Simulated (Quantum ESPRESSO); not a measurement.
## Energy-loss spectra of AlAs at finite momentum

What would EELS show for AlAs at finite q?

Calculated with Quantum ESPRESSO 7.5; DFT, PBE, plane waves with norm-conserving potentials (PseudoDojo 0.4.1), scalar-relativistic, Liouville-Lanczos linear response at finite momentum transfer.

This is a report of a sequence of runs, with most program output left out.

### Step 1. The starting structure

The structure is cubic, space group F-43m (No. 216). Conventional cell: a = 5.661 Å, b = 5.661 Å, c = 5.661 Å, α = 90.00°, β = 90.00°, γ = 90.00°. As has 4 Al at 2.45 Å nearest. Nearest to Al lie 4 As at 2.45 Å. Farther neighbours are not listed.

### Step 2. Ground state

The self-consistent density comes first; it also tells whether there is a gap, which decides the occupations and the need for a Drude term.

This step: DFT, PBE, plane waves with norm-conserving potentials (PseudoDojo 0.4.1), scalar-relativistic, ground state (Quantum ESPRESSO 7.5).

Contents of scf.in:

```
&control
  calculation = 'scf'
  prefix = 'x'
  outdir = './tmp'
  pseudo_dir = './'
  verbosity = 'high'
/
&system
  ibrav = 0
  nat = 2
  ntyp = 2
  ecutwfc = 70
  occupations = 'smearing'
  smearing = 'fd'
  degauss = 0.003675
  nbnd = 13
/
&electrons
  conv_thr = 1e-09
  electron_maxstep = 100
/
ATOMIC_SPECIES
  As 1.0 As.upf
  Al 1.0 Al.upf
CELL_PARAMETERS angstrom
  0.000000000000 2.830400000000 2.830400000000
  2.830400000000 0.000000000000 2.830400000000
  2.830400000000 2.830400000000 0.000000000000
ATOMIC_POSITIONS crystal
  As 0.750000000000 0.750000000000 0.750000000000
  Al 0.000000000000 0.000000000000 0.000000000000
K_POINTS automatic
  9 9 9 0 0 0
```

Started as:

```
$ mpirun -n 4 pw.x -nk 4 -in scf.in
```

The job ended after 8.3 s (4 MPI ranks of Arm Neoverse V1, shared host; peak memory 0.07 GiB; 33 s of CPU time).

Numbers from this step:

```
total energy           : -216.8 Ry
gap on the k-mesh      : 1.509 eV
direct gap on the mesh : 2.045 eV
```

There is a gap, 1.51 eV on this mesh (points off the mesh can give less).

### Step 3. Ground state with the final occupations

The ground state once more, with the occupations that the first run showed to fit.

Edit scf.in of step 2 so:

```diff
@@ -12,6 +12,3 @@
   ecutwfc = 70
-  occupations = 'smearing'
-  smearing = 'fd'
-  degauss = 0.003675
-  nbnd = 13
+  occupations = 'fixed'
 /
```

Started as:

```
$ mpirun -n 4 pw.x -nk 4 -in scf.in
```

Elapsed: 6.5 s, on 4 MPI ranks; peak memory 0.07 GiB; 26 s of CPU time.

### Step 4. Loss function, TDDFT

At finite momentum transfer the loss function −Im 1/ε shows plasmons and single-particle transitions.

This step: DFT, PBE, plane waves with norm-conserving potentials (PseudoDojo 0.4.1), scalar-relativistic, Liouville-Lanczos linear response at finite momentum transfer (Quantum ESPRESSO 7.5).

Contents of eels.in:

```
&lr_input
  prefix = 'x'
  outdir = './tmp'
  restart = .false.
/
&lr_control
  calculator = 'lanczos'
  itermax = 400
  q1 = 0.09556
  q2 = 0.0
  q3 = 0.0
  approximation = 'TDDFT'
  pseudo_hermitian = .true.
/
```

Contents of spectrum.in:

```
&lr_input
  prefix = 'x'
  outdir = './tmp'
  eels = .true.
  itermax0 = 400
  itermax = 20000
  extrapolation = 'osc'
  epsil = 0.03675
  units = 1
  start = 0.0
  end = 40
  increment = 0.08
/
```

Started as:

```
$ mpirun -n 4 turbo_eels.x -nk 4 -in eels.in
$ turbo_spectrum.x -in spectrum.in
```

The job ended after 14 min (4 MPI ranks; peak memory 0.33 GiB).

Read-outs, printed or worked out from the files:

| Item | Value |
| --- | --- |
| f-sum rule violated by | 61.89 % |
| centre of weight of the strongest loss peak in the window | 15.82 eV |

|q| = 0.15 Å⁻¹. The momentum lies along (1.00, 0.00, 0.00). The loss function −Im 1/ε(q,E), q = 0.15 Å⁻¹ by energy loss; read off at these points:

```
energy loss (eV)  loss function −Im 1/ε(q,E), q = 0.15 Å⁻¹
             0.0                                         0
             1.0                                   0.00458
             2.0                                   0.00974
             3.0                                    0.0165
             4.0                                    0.0284
             5.0                                    0.0687
             6.0                                     0.121
             7.0                                     0.152
             8.0                                     0.190
             9.0                                     0.248
            10.0                                     0.344
            11.0                                     0.505
            12.0                                     0.781
            13.0                                      1.24
            14.0                                      1.95
            15.0                                      2.74
            15.8                                      3.05
            16.0                                      3.04
            17.0                                      2.48
            18.0                                      1.67
            19.0                                      1.08
            20.0                                     0.729
            21.0                                     0.522
            22.0                                     0.393
            23.0                                     0.307
            24.0                                     0.244
            25.0                                     0.192
            26.0                                     0.147
            27.0                                     0.109
            28.0                                    0.0800
            29.0                                    0.0595
            30.0                                    0.0460
            31.0                                    0.0375
            32.0                                    0.0324
            33.0                                    0.0298
            34.0                                    0.0292
            35.0                                    0.0306
            36.0                                    0.0342
            37.0                                    0.0404
            38.0                                    0.0489
            39.0                                    0.0577
            40.0                                    0.0625
```

The loss function −Im 1/ε(q,E), q = 0.15 Å⁻¹ has its highest peak at 15.8 eV.

### Step 5. Loss at larger momentum

The inverse dielectric function at finite momentum is what electrons and inelastic X-rays measure.

Edit eels.in of step 4 so:

```diff
@@ -8,3 +8,3 @@
   itermax = 400
-  q1 = 0.09556
+  q1 = 0.19112
   q2 = 0.0
```

spectrum.in is that of step 4.

The job ended after 14 min (4 MPI ranks; peak memory 0.33 GiB; 56 min of CPU time).

Read-outs, printed or worked out from the files:

| Item | Value |
| --- | --- |
| f-sum rule violated by | 61.87 % |
| centre of weight of the strongest loss peak in the window | 16.07 eV |

|q| = 0.30 Å⁻¹. The momentum lies along (1.00, 0.00, 0.00). Loss function −Im 1/ε(q,E), q = 0.30 Å⁻¹ against energy loss; read off at these points:

```
energy loss (eV)  loss function −Im 1/ε(q,E), q = 0.30 Å⁻¹
               0                                         0
               2                                   0.00952
               4                                    0.0271
               6                                     0.121
               8                                     0.192
              10                                     0.360
              12                                     0.808
              14                                      1.76
              16                                      2.82
              18                                      1.81
              20                                     0.805
              22                                     0.433
              24                                     0.255
              26                                     0.147
              28                                    0.0822
              30                                    0.0491
              32                                    0.0349
              34                                    0.0312
              36                                    0.0357
              38                                    0.0496
              40                                    0.0628
```

The centre of weight of the strongest loss peak goes from 15.8 to 16.1 eV, at about the same cost.

### Step 6. Loss at larger momentum

Edit eels.in of step 5 so:

```diff
@@ -8,3 +8,3 @@
   itermax = 400
-  q1 = 0.19112
+  q1 = 0.28668
   q2 = 0.0
```

spectrum.in is that of step 5.

Run time: 14 min. Hardware: 4 MPI ranks; peak memory 0.33 GiB.

This step gave:

| Property | Result |
| --- | --- |
| f-sum rule violated by | 61.94 % |
| centre of weight of the strongest loss peak in the window | 16.44 eV |

|q| = 0.45 Å⁻¹. The momentum lies along (1.00, 0.00, 0.00). Loss function −Im 1/ε(q,E), q = 0.45 Å⁻¹ against energy loss; read off at these points:

energy loss (eV), loss function −Im 1/ε(q,E), q = 0.45 Å⁻¹ and a bar:
```
      0.0       0.00 
      1.0       0.00 
      2.0       0.01 
      3.0       0.02 
      4.0       0.03 
      5.0       0.06 #
      6.0       0.12 #
      7.0       0.15 ##
      8.0       0.19 ##
      9.0       0.26 ###
     10.0       0.38 ####
     11.0       0.57 #######
     12.0       0.84 ##########
     13.0       1.18 ##############
     14.0       1.53 ##################
     15.0       1.94 #######################
     16.0       2.40 ############################
     16.7       2.56 ##############################
     17.0       2.52 ##############################
     18.0       2.00 #######################
     19.0       1.37 ################
     20.0       0.94 ###########
     21.0       0.67 ########
     22.0       0.50 ######
     23.0       0.37 ####
     24.0       0.27 ###
     25.0       0.20 ##
     26.0       0.15 ##
     27.0       0.11 #
     28.0       0.09 #
     29.0       0.07 #
     30.0       0.05 #
     31.0       0.05 #
     32.0       0.04 
     33.0       0.04 
     34.0       0.03 
     35.0       0.04 
     36.0       0.04 
     37.0       0.04 #
     38.0       0.05 #
     39.0       0.06 #
     40.0       0.06 #
```

The centre of weight of the strongest loss peak goes from 15.8 to 16.4 eV, at about the same cost.

### Step 7. Loss at larger momentum

Edit eels.in of step 6 so:

```diff
@@ -8,3 +8,3 @@
   itermax = 400
-  q1 = 0.28668
+  q1 = 0.38224
   q2 = 0.0
```

spectrum.in is that of step 6.

It took 14 min on 4 MPI ranks; peak memory 0.33 GiB; 56 min of CPU time.

Numbers from this step:

```
f-sum rule violated by                                    : 62 %
centre of weight of the strongest loss peak in the window : 16.98 eV
```

|q| = 0.60 Å⁻¹. The momentum lies along (1.00, 0.00, 0.00). Loss function −Im 1/ε(q,E), q = 0.60 Å⁻¹ against energy loss; read off at these points:

| energy loss (eV) | loss function −Im 1/ε(q,E), q = 0.60 Å⁻¹ |
| --- | --- |
| 0.0 | 0 |
| 2.0 | 0.00888 |
| 4.0 | 0.0250 |
| 6.0 | 0.120 |
| 8.0 | 0.191 |
| 10.0 | 0.385 |
| 12.0 | 0.859 |
| 14.0 | 1.31 |
| 16.0 | 1.90 |
| 17.3 | 2.27 |
| 18.0 | 2.13 |
| 20.0 | 1.14 |
| 22.0 | 0.594 |
| 24.0 | 0.310 |
| 26.0 | 0.166 |
| 28.0 | 0.0974 |
| 30.0 | 0.0625 |
| 32.0 | 0.045 |
| 34.0 | 0.0387 |
| 36.0 | 0.0414 |
| 38.0 | 0.0532 |
| 40.0 | 0.0646 |

The centre of weight of the strongest loss peak goes from 15.8 to 17.0 eV, at about the same cost.

### Step 8. Loss at larger momentum

Edit eels.in of step 7 so:

```diff
@@ -8,3 +8,3 @@
   itermax = 400
-  q1 = 0.38224
+  q1 = 0.4778
   q2 = 0.0
```

spectrum.in is that of step 7.

It took 14 min on 4 MPI ranks; peak memory 0.33 GiB; 54 min of CPU time.

Numbers from this step:

| Quantity | Value |
| --- | --- |
| f-sum rule violated by | 62.12 % |
| centre of weight of the strongest loss peak in the window | 17.60 eV |

|q| = 0.75 Å⁻¹. The momentum lies along (1.00, 0.00, 0.00). Table of loss function −Im 1/ε(q,E), q = 0.75 Å⁻¹ by energy loss; read off at these points:

energy loss (eV), loss function −Im 1/ε(q,E), q = 0.75 Å⁻¹ and a bar:
```
        0       0.00 
        2       0.01 
        4       0.02 
        6       0.12 ##
        8       0.19 ###
       10       0.38 ######
       12       0.83 #############
       14       1.14 #################
       16       1.47 ######################
       18       2.00 ##############################
       20       1.38 #####################
       22       0.73 ###########
       24       0.37 ######
       26       0.19 ###
       28       0.12 ##
       30       0.07 #
       32       0.05 #
       34       0.04 #
       36       0.05 #
       38       0.06 #
       40       0.07 #
```

The centre of weight of the strongest loss peak goes from 15.8 to 17.6 eV, at about the same cost.

### Step 9. What came out

```json
{
 "centre of weight of the strongest loss peak in the window (loss function, TDDFT, q = 0.15 per Å)": "15.8 eV",
 "centre of weight of the strongest loss peak in the window (loss at larger momentum, q = 0.30 per Å)": "16.1 eV",
 "centre of weight of the strongest loss peak in the window (loss at larger momentum, q = 0.45 per Å)": "16.4 eV",
 "centre of weight of the strongest loss peak in the window (loss at larger momentum, q = 0.60 per Å)": "17.0 eV",
 "centre of weight of the strongest loss peak in the window (loss at larger momentum, q = 0.75 per Å)": "17.6 eV"
}
```

**Reading.** The centre of weight of the loss peak moves most in “loss at larger momentum” (+11 %), “loss at larger momentum” (+7 %) and “loss at larger momentum” (+4 %). At q = 0.15 Å⁻¹ the loss function has distinct maxima near 15.8 eV. Heights and fine structure depend on the k-mesh and the broadening typed, and on the length of the Lanczos chain. The window ends at 40 eV, and stronger loss can lie above it. Excitons are missing, and the PBE gap shifts the onset of loss.

[Machine, clock, banner and «Message from routine» lines are left out of the logs.]

[Logs are printed without paths, hosts, clocks, repeated set-up lines and the standing remarks that a program may print on its own settings, such as how far it seeks lower states.]

[Hosts, paths, dates, database ids (printed as entryN), source tags and the programs' standing remarks are cut or masked in the printed files.]
